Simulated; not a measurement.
# Gap against volume in Pnnm (COD entry) AlH3, size series (96 atoms)

The cell holds 96 atoms: 24 Al and 72 H. Its edges and angles: a = 10.994 Å, b = 7.280 Å, c = 11.725 Å, α = 90.0°, β = 90.0°, γ = 90.0°. It derives from AlH3 (Pnnm, COD entry), repeated 2×1×2. The starting structure: Pnnm (COD entry) AlH3 (cell 5.381, 7.356, 5.775, 90, 90, 90), 2 x 1 x 2 conventional cells; ideal positions.

Calculated with an electronic-structure code: Kohn-Sham DFT, PBE, PAW (set soft_2), plane waves; cutoff 420 eV, Γ point, fixed occupations. The relaxed cell was scaled evenly and the atoms were relaxed at each volume. The gap is that between the highest filled and the lowest empty Kohn-Sham level on the run's k-points.

```
volume (Å³/atom)  gap (eV)
          8.7973               3.770
          9.1883               3.674
          9.4816               3.549
          9.7748               3.423
          10.068                   ?
          10.361               3.194
```

**Question.** Fit a straight line in ln V to the rows given and interpolate to the withheld row.

Worked fit:

A volume deformation potential makes the spacing linear in u = ln(V/V0), with V0 = 9.7748 Å³ the relaxed volume; v is the spacing.

```
u = ln(V/V0)  v (eV)
   -0.105361  3.7701
  -0.0618748  3.6739
  -0.0304596  3.5485
           0  3.4231
   0.0582685  3.1938
```

With n = 5: mean u = -0.0278854, mean v = 3.52188, Σ(u − ū)² = 0.015364, Σ(u − ū)(v − v̄) = -0.055487. Slope b = -0.055487 / 0.015364 = -3.6113; intercept a = v̄ − b ū = 3.4212.

At the withheld volume u = 0.02956, and v = a + b u.

Prediction at 10.068: 3.314 eV. The run gave 3.303 eV, so the fit is high by 0.012 eV (0.35 % of the value).

The slope, -3.61 eV, says that the spacing narrows on expansion. Among the rows given, the largest miss of the fit is at 8.7973, by 0.032 eV (5.5 % of the range of the table).

Limits: The table spans 16 % in volume, wide for a linear law. Semilocal functionals tend to put gaps under measured ones. Only the Γ point is sampled. The mesh needn't hold the band edges.

Measured cost of this study's runs, whether or not they are used above (PBE, AlH3, 96 atoms, k-mesh 1×1×1, cutoff 420 eV), all on 4 threads of AMD EPYC 9R45 (Zen 5), shared host:

| run | runs | wall time |
| --- | --- | --- |
| SCF and DOS | 1 | 2.5 s |
| relaxation of atoms | 5 | 2.6 to 3.8 s each |

[Logs are printed without paths, hosts, clocks, repeated set-up lines and the standing remarks that a program may print on its own settings, such as how far it seeks lower states.]

[Hosts, paths, dates, database ids (printed as entryN), source tags and the programs' standing remarks are cut or masked in the printed files.]
